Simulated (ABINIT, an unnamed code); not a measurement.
**GaP (F-43m): elastic constants by linear response**

How stiff is GaP (F-43m), and how do its ions respond?

Method: DFT LDA, scalar-relativistic, plane waves, PseudoDojo norm-conserving pseudopotentials, in ABINIT 10.8.3.

**What experiment says.**

“Temperature dependence of the optical phonon reflection band in GaP” (2021, arxiv:2105.06662) quotes from earlier work for GaP, zinc blende (literature value (Refs. 34, 36)): static dielectric constant (static dielectric constant (paper prints symbol eps_inf but compares …) 11.147 [Literature value printed with the symbol eps_inf, but compared with the static constant …]; Raman mode (TO at Gamma) 367.3 cm⁻¹ at 300 K; infrared mode (TO at Gamma) 366.3 ± 0.3 cm⁻¹ at 300 K.

Most raw output is cut from this account.

## Step 1: Set-up

The structure is cubic, space group F-43m (No. 216). Conventional cell: a = 5.450 Å, b = 5.450 Å, c = 5.450 Å, α = 90.00°, β = 90.00°, γ = 90.00°. Nearest to Ga lie 4 P at 2.36 Å. P has 4 Ga at 2.36 Å nearest. Farther neighbours are not listed.

## Step 2: A probe with smearing

A first run with smearing and empty bands tells whether the crystal has a gap, which decides between fixed occupations and smearing later on.

Contents of probe.abi:

```
# ground state
tolvrs 1.0d-08
prtden 1
prtwf 1

# basis, mesh and filling
ecut 49.0
ecutsm 3.0
ngkpt 6 6 6
nshiftk 1
shiftk 0.0 0.0 0.0
istwfk *1
occopt 7
tsmear 0.005
nband 15
nstep 100
diemac 9.0
prtebands 0
prtgsr 0
useylm 1

# cell and atoms
acell 7.283166076 7.283166076 7.283166076
rprim 
    -0.7071067812 0.0 0.7071067812
    0.0 0.7071067812 0.7071067812
    -0.7071067812 0.7071067812 0.0
ntypat 2
znucl 31 15
natom 2
typat 1 2
xred 
    0.0 0.0 0.0
    0.25 0.25 0.25
pp_dirpath "./pseudo"
pseudos "Ga.upf, P.upf"
```

The run is started by

```sh
> OMP_NUM_THREADS=1 mpirun -n 8 abinit probe.abi > probe.log
```

Numbers from this step:

```yaml
volume_per_atom: 20.24 Å³
pressure: -2.885 GPa
gap_on_the_k_mesh: 1.498 eV
```

A gap of 1.5 eV opens on this mesh, so the crystal is taken as an insulator.

## Step 3: Relaxation

The harmonic expansion needs vanishing forces, and a free crystal bears no stress, so cell and atoms are brought to rest. Stress is more sensitive to the basis than forces are: the last 3 Ha under the cutoff are smoothed with ecutsm.

Contents of relax.abi:

```
# relaxation
ionmov 2
optcell 2
dilatmx 1.08
ntime 40
tolmxf 1.0d-05
tolvrs 1.0d-14
prtwf 0
prtden 0
chksymtnons 0

# basis, mesh and filling
ecut 49.0
ecutsm 3.0
ngkpt 8 8 8
nshiftk 1
shiftk 0.0 0.0 0.0
istwfk *1
occopt 1
nband 9
nstep 100
diemac 9.0
prtebands 0
prtgsr 0
useylm 1

# cell and atoms
acell 7.283166076 7.283166076 7.283166076
rprim 
    -0.7071067812 0.0 0.7071067812
    0.0 0.7071067812 0.7071067812
    -0.7071067812 0.7071067812 0.0
ntypat 2
znucl 31 15
natom 2
typat 1 2
xred 
    0.0 0.0 0.0
    0.25 0.25 0.25
pp_dirpath "./pseudo"
pseudos "Ga.upf, P.upf"
```

The run is started by

```sh
> OMP_NUM_THREADS=1 mpirun -n 8 abinit relax.abi > relax.log
```

Step by step:

```
step  energy less that of the first step (eV)  largest force (eV/Å)  volume (Å³)
   1                                   0.0000                0.0000        40.48
   2                                  -0.0057                0.0000        40.12
   3                                  -0.0129                0.0000        39.04
   4                                  -0.0129                0.0000        39.10
   5                                  -0.0129                0.0000        39.10
```

```
conventional cell, symmetrised  before  after  change
                         a (Å)   5.450  5.388  -1.2 %
                         b (Å)   5.450  5.388  -1.2 %
                         c (Å)   5.450  5.388  -1.2 %
              volume (Å³/atom)   20.24  19.55  -3.4 %
```

The relaxed structure:

```
Ga P
1.0
    -2.69380    0.00000    2.69380
     0.00000    2.69380    2.69380
    -2.69380    2.69380    0.00000
Ga P
1 1
Direct
  0.00000 0.00000 0.00000
  0.25000 0.25000 0.25000
```

This step gave:

```yaml
volume_per_atom: 19.55 Å³
pressure: -8.38e-6 GPa
```

The volume changes by -3.4 % in this run and stands -3.4 % from the first cell.

## Step 4: Ground state

First-order wavefunctions inherit every error of the ground state, hence the very tight tolvrs. The mesh is shifted off Γ, since shifted meshes converge sums over the zone faster. ecutsm smooths the kinetic energy at the cutoff, which the strain response needs since the basis changes with the cell.

Contents of gs.abi:

```
# ground state
tolvrs 1.0d-16
prtden 1
prtwf 1

# basis, mesh and filling
ecut 49.0
ecutsm 3.0
ngkpt 6 6 6
nshiftk 4
shiftk 
    0.5 0.5 0.5
    0.5 0.0 0.0
    0.0 0.5 0.0
    0.0 0.0 0.5
istwfk *1
occopt 1
nband 9
nstep 100
diemac 9.0
prtebands 0
prtgsr 0
useylm 1

# cell and atoms
acell 7.199113594 7.199113594 7.199113594
rprim 
    -0.7071067812 0.0 0.7071067812
    0.0 0.7071067812 0.7071067812
    -0.7071067812 0.7071067812 0.0
ntypat 2
znucl 31 15
natom 2
typat 1 2
xred 
    0.0 0.0 0.0
    0.25 0.25 0.25
pp_dirpath "./pseudo"
pseudos "Ga.upf, P.upf"
```

The run is started by

```sh
> OMP_NUM_THREADS=1 mpirun -n 8 abinit gs.abi > gs.log
```

Read from the output:

```
pressure : 0.004349 GPa
```

The cell stands at 0.0043 GPa, close enough for phonons.

## Step 5: The gap at rest

Empty bands on the ground state's density check that the gap assumed so far is there in this cell.

Contents of gap.abi:

```
# empty bands on the ground state's density
iscf -2
getden_filepath "gso_DEN"
tolwfr 1.0d-12
nbdbuf 2
prtwf 0

# basis, mesh and filling
ecut 49.0
ecutsm 3.0
ngkpt 12 12 12
nshiftk 1
shiftk 0.0 0.0 0.0
istwfk *1
occopt 1
nband 13
nstep 100
diemac 9.0
prtebands 0
prtgsr 0
useylm 1

# cell and atoms
acell 7.199113594 7.199113594 7.199113594
rprim 
    -0.7071067812 0.0 0.7071067812
    0.0 0.7071067812 0.7071067812
    -0.7071067812 0.7071067812 0.0
ntypat 2
znucl 31 15
natom 2
typat 1 2
xred 
    0.0 0.0 0.0
    0.25 0.25 0.25
pp_dirpath "./pseudo"
pseudos "Ga.upf, P.upf"
```

The run is started by

```sh
> OMP_NUM_THREADS=1 mpirun -n 8 abinit gap.abi > gap.log
```

Read from the output:

| Property | Result |
| --- | --- |
| gap on the k-mesh | 1.393 eV |

In this cell the gap on the mesh is 1.4 eV, indirect (smallest direct 1.9 eV), so fixed occupations hold.

## Step 6: Linear response at Γ

The derivative of the wavefunctions by k comes first, since the response to a field is built on it; then the field and the displacements that symmetry doesn't supply are solved at q = 0. Strain perturbations add the elastic and piezoelectric tensors.

It reads the wavefunctions written in step 4.

Contents of dfpt_gamma.abi:

```
ndtset 2

# common to the responses
getwfk_filepath "gso_WFK"
kptopt 2
nqpt 1
qpt 0.0 0.0 0.0
asr 0
chneut 0

# d/dk
rfelfd1 2
rfdir1 1 1 1
iscf1 -3
tolwfr1 1.0d-20

# displacements, field, strain
rfphon2 1
rfatpol2 1 2
rfdir2 1 1 1
rfelfd2 3
getddk2 1
rfstrs2 3
tolvrs2 1.0d-10
prtwf2 0

# basis, mesh and filling
ecut 49.0
ecutsm 3.0
ngkpt 6 6 6
nshiftk 4
shiftk 
    0.5 0.5 0.5
    0.5 0.0 0.0
    0.0 0.5 0.0
    0.0 0.0 0.5
istwfk *1
occopt 1
nband 9
nstep 100
diemac 9.0
prtebands 0
prtgsr 0
useylm 1

# cell and atoms
acell 7.199113594 7.199113594 7.199113594
rprim 
    -0.7071067812 0.0 0.7071067812
    0.0 0.7071067812 0.7071067812
    -0.7071067812 0.7071067812 0.0
ntypat 2
znucl 31 15
natom 2
typat 1 2
xred 
    0.0 0.0 0.0
    0.25 0.25 0.25
pp_dirpath "./pseudo"
pseudos "Ga.upf, P.upf"
```

The run is started by

```sh
> OMP_NUM_THREADS=1 mpirun -n 8 abinit dfpt_gamma.abi > dfpt_gamma.log
```

This step gave:

| Item | Value |
| --- | --- |
| miss of the charge sum rule | 0.008626 e |
| largest acoustic frequency at the zone centre before the sum rule | 0.9 cm⁻¹ |
| highest optical zone-centre mode (no LO-TO term) | 365.1 cm⁻¹ |
| lowest optical zone-centre mode | 365.1 cm⁻¹ |
| mean high-frequency dielectric constant | 10.76 |
| largest Born charge in size (third of the trace) | 2.055 e |

Born charge (rows field, columns displacement), before the sum rule (e), principal values of the symmetric part by kind of site:

```
atom  atoms with these values    low  middle   high   mean
 Ga1                        1   2.05    2.05   2.05   2.05
  P2                        1  -2.06   -2.06  -2.06  -2.06
```

In full for P2:

```
-2.06  0.00  0.00
 0.00 -2.06  0.00
 0.00  0.00 -2.06
```

High-frequency dielectric tensor:

```
10.76  0.00  0.00
 0.00 10.76  0.00
 0.00  0.00 10.76
```

The acoustic modes at Γ come out as far as 0.9 cm⁻¹ from zero, where they should vanish, a small numerical error; the Born charges miss their sum rule by 0.0086 e, which is good.

## Step 7: Zone-centre analysis

anaddb reads the merged derivatives, imposes the acoustic sum rule and charge neutrality, and adds the LO-TO term along chosen directions. Relaxed-ion constants follow from the clamped ones, the internal strain and the force constants.

Contents of anaddb.abi:

```
ddb_filepath "gamma_DDB"
output_file "anaddb.abo"
outdata_prefix "anaddb"
asr 1
chneut 1
enunit 2
eivec 1
nph1l 1
qph1l 0.0 0.0 0.0 1.0
dieflag 3
nph2l 3
qph2l 
    1.0 0.0 0.0 0.0
    0.0 0.0 1.0 0.0
    1.0 1.0 1.0 0.0
elaflag 3
instrflag 1
piezoflag 3
```

Contents of mrgddb.in:

```
gamma_DDB
merged
2
dfpt_gammao_DS2_DDB
gso_DDB
```

The run is started by

```sh
> mrgddb < mrgddb.in > mrgddb.log
> OMP_NUM_THREADS=1 anaddb anaddb.abi > anaddb.log
```

Numbers from this step:

```yaml
mean_static_dielectric_constant: 12.61
highest_mode_moved_by_the_lo_to_term: 395.3 cm⁻¹
```

No LO-TO term; unit eigenvectors of the mass-weighted matrix, from anaddb's displacements. The modes at Γ (shares of kinetic energy by element, %):

```
mode  frequency (cm⁻¹)  symmetry  Ga %  P %
   1               0.0  acoustic    69   31
   2               0.0  acoustic    69   31
   3               0.0  acoustic    69   31
   4             365.1        T2    31   69
   5             365.1        T2    31   69
   6             365.1        T2    31   69
```

Displacements in mode 4 (365.1 cm⁻¹), the largest set to 1:
```
Ga1  0.00  0.00  0.44
P2   0.00  0.00 -1.00
```

Trace of the oscillator strength, degenerate modes summed. Lines of the infrared spectrum (strongest = 100):

```
position (cm⁻¹)  lines merged  IR intensity, relative
            365             3                     100
```

Static dielectric tensor (ions relaxed, fixed cell):

```
12.61  0.00  0.00
 0.00 12.61  0.00
 0.00  0.00 12.61
```

C, clamped ions (GPa):

```
142.4  63.7  63.7   0.0   0.0   0.0
 63.7 142.4  63.7   0.0   0.0   0.0
 63.7  63.7 142.4   0.0   0.0   0.0
  0.0   0.0   0.0  96.3   0.0   0.0
  0.0   0.0   0.0   0.0  96.3   0.0
  0.0   0.0   0.0   0.0   0.0  96.3
```

C, relaxed ions (GPa):

```
142.4  63.7  63.7   0.0   0.0   0.0
 63.7 142.4  63.7   0.0   0.0   0.0
 63.7  63.7 142.4   0.0   0.0   0.0
  0.0   0.0   0.0  70.8   0.0   0.0
  0.0   0.0   0.0   0.0  70.8   0.0
  0.0   0.0   0.0   0.0   0.0  70.8
```

Piezoelectric e, clamped ions (C/m²). Tensor:

```
field along  xx  yy  zz      yz      xz      xy
          x   0   0   0  0.7731       0       0
          y   0   0   0       0  0.7731       0
          z   0   0   0       0       0  0.7731
```

Piezoelectric e, relaxed ions (C/m²). Tensor:

```
field along  xx  yy  zz      yz      xz      xy
          x   0   0   0  0.1267       0       0
          y   0   0   0       0  0.1267       0
          z   0   0   0       0       0  0.1267
```

The rule moves no optical mode by more than 0.1 cm⁻¹.

## Step 8: Sum rules set otherwise (asr 0)

Without the rule the raw error of the acoustic modes shows.

anaddb.abi: that of step 7 with these lines changed.

```diff
@@ -3,4 +3,4 @@
 outdata_prefix "anaddb"
-asr 1
-chneut 1
+asr 0
+chneut 0
 enunit 2
```

mrgddb.in is that of step 7.

Numbers from this step:

| Item | Value |
| --- | --- |
| mean static dielectric constant | 12.62 |

Zone-centre frequencies as printed; negative means imaginary. Modes:

```
mode  frequency (cm⁻¹)
   1               0.9
   2               0.9
   3               0.9
   4             365.1
   5             365.1
   6             365.1
```

## Step 9: Finite strains in the unnamed code

Finite strains of the cell give the same constants by another road.

This step: DFT LDA, scalar-relativistic, plane waves, PseudoDojo norm-conserving pseudopotentials (unnamed code).

Contents of input.yaml:

```yaml
crystal:
  lattice:
    - [-2.6937988391, 0.0, 2.6937988391]
    - [0.0, 2.6937988391, 2.6937988391]
    - [-2.6937988391, 2.6937988391, 0.0]
  atoms:
    - { symbol: Ga, position: [0.0, 0.0, 0.0] }
    - { symbol: P, position: [0.25, 0.25, 0.25] }
kpoints:
  mp_grid: { grid: [12, 12, 12] }
hamiltonian:
  xc: lda
  pseudopotentials: { kind: nc, accuracy: standard }
scf:
  occupations: { method: fixed }
output:
  forces: true
  stress: true
  eigenvalues: true
basis:
  ecutwfc: 1333.358
elastic:
  mode: relaxed_ion
```

The run is started by

```sh
> dft run input.yaml --threads 8 --pin off --max-ram 16384MiB --backend cpu --events-out ev --progress --plain --runs-dir out
```

Elapsed: 85 s, on 8 threads; peak memory 0.94 GiB; 11 min of CPU time.

This step gave:

| Property | Result |
| --- | --- |
| pressure | 0.003794 GPa |

The Voigt bulk modulus by finite strains is 89.97 GPa.

## Step 10: The two compared

The two runs side by side. Further quantities:

```
 quantity  ABINIT  unnamed
C11 (GPa)   142.4   142.4
C12 (GPa)   63.72   63.73
C13 (GPa)   63.72   63.73
C22 (GPa)   142.4   142.4
C23 (GPa)   63.72   63.73
C33 (GPa)   142.4   142.4
C44 (GPa)   70.83   70.84
C55 (GPa)   70.83   70.84
C66 (GPa)   70.83   70.84
```

## Step 11: Results

* space group after relaxation: F-43m
* volume per atom: 19.5 Å³
* highest optical zone-centre mode (no LO-TO term): 365.1 cm⁻¹
* highest mode moved by the LO-TO term: 395.3 cm⁻¹
* mean high-frequency dielectric constant: 10.8
* largest Born charge in size (third of the trace): 2.06 e
* mean static dielectric constant: 12.6
* C11, C33, C44, C12 (relaxed ions): 142.4, 142.4, 70.83, 63.72 GPa
* imaginary optical modes at the zone centre (no q mesh in this session): none

What this shows: GaP (F-43m) has a bulk modulus of 89.95 GPa (Voigt mean, relaxed ions). Its largest piezoelectric constant is 0.13 C/m² in size. At the LDA level the optical modes of GaP (F-43m) at the zone centre (no LO-TO term) lie at 365 cm⁻¹. Along the directions run, the highest mode that the macroscopic field moves lies at 395 cm⁻¹. Lattice motion raises the mean dielectric constant from 10.76 to 12.61. Letting the ions relax under strain lowers the stiffness by up to 25 GPa. Strain response and finite strains agree within 0.0 % of the largest constant. The Born charge of Ga is 2.046 e against a formal charge of +3: moving the atom carries less polarisation than a rigid ion would, as is usual in tetrahedral, largely covalent crystals. The Lyddane-Sachs-Teller relation holds: (ωLO/ωTO)² is 1.17 and ε₀/ε∞ is 1.17. These are harmonic frequencies at zero temperature: anharmonic shifts and linewidths and thermal expansion are left out.

Computed beside measured:

| quantity | measured | LDA PseudoDojo norm-conserving, ABINIT |
| --- | --- | --- |
| static dielectric constant (mean of the tensor) | 11.147 | 12.61 (+13.2 %) |
| Raman mode, TO at Gamma (cm⁻¹) | 367.3 | 365 (-0.6 %) |
| infrared mode, TO at Gamma (cm⁻¹) | 366.3 | 365 (-0.3 %) |

Measured values from arxiv:2105.06662 (2021).

How well it matches: The static dielectric constant is off by +13.2 %: fair agreement. The Raman mode is off by -0.6 %: good agreement. The infrared mode is off by -0.3 %: good agreement. The grades are ours: good and fair within 10 and 25 % for the static dielectric constant, 3 and 7 % for the Raman mode and 3 and 7 % for the infrared mode. Zero-point motion and thermal expansion (measured at up to 300 K) are not in the computed static dielectric constant, Raman mode and infrared mode.

[Host names and launcher messages were left out of these logs when they were recorded.]

[Logs are printed without paths, hosts, clocks, repeated set-up lines and the standing remarks that a program may print on its own settings, such as how far it seeks lower states.]

[Hosts, paths, dates, database ids (printed as entryN), source tags and the programs' standing remarks are cut or masked in the printed files.]
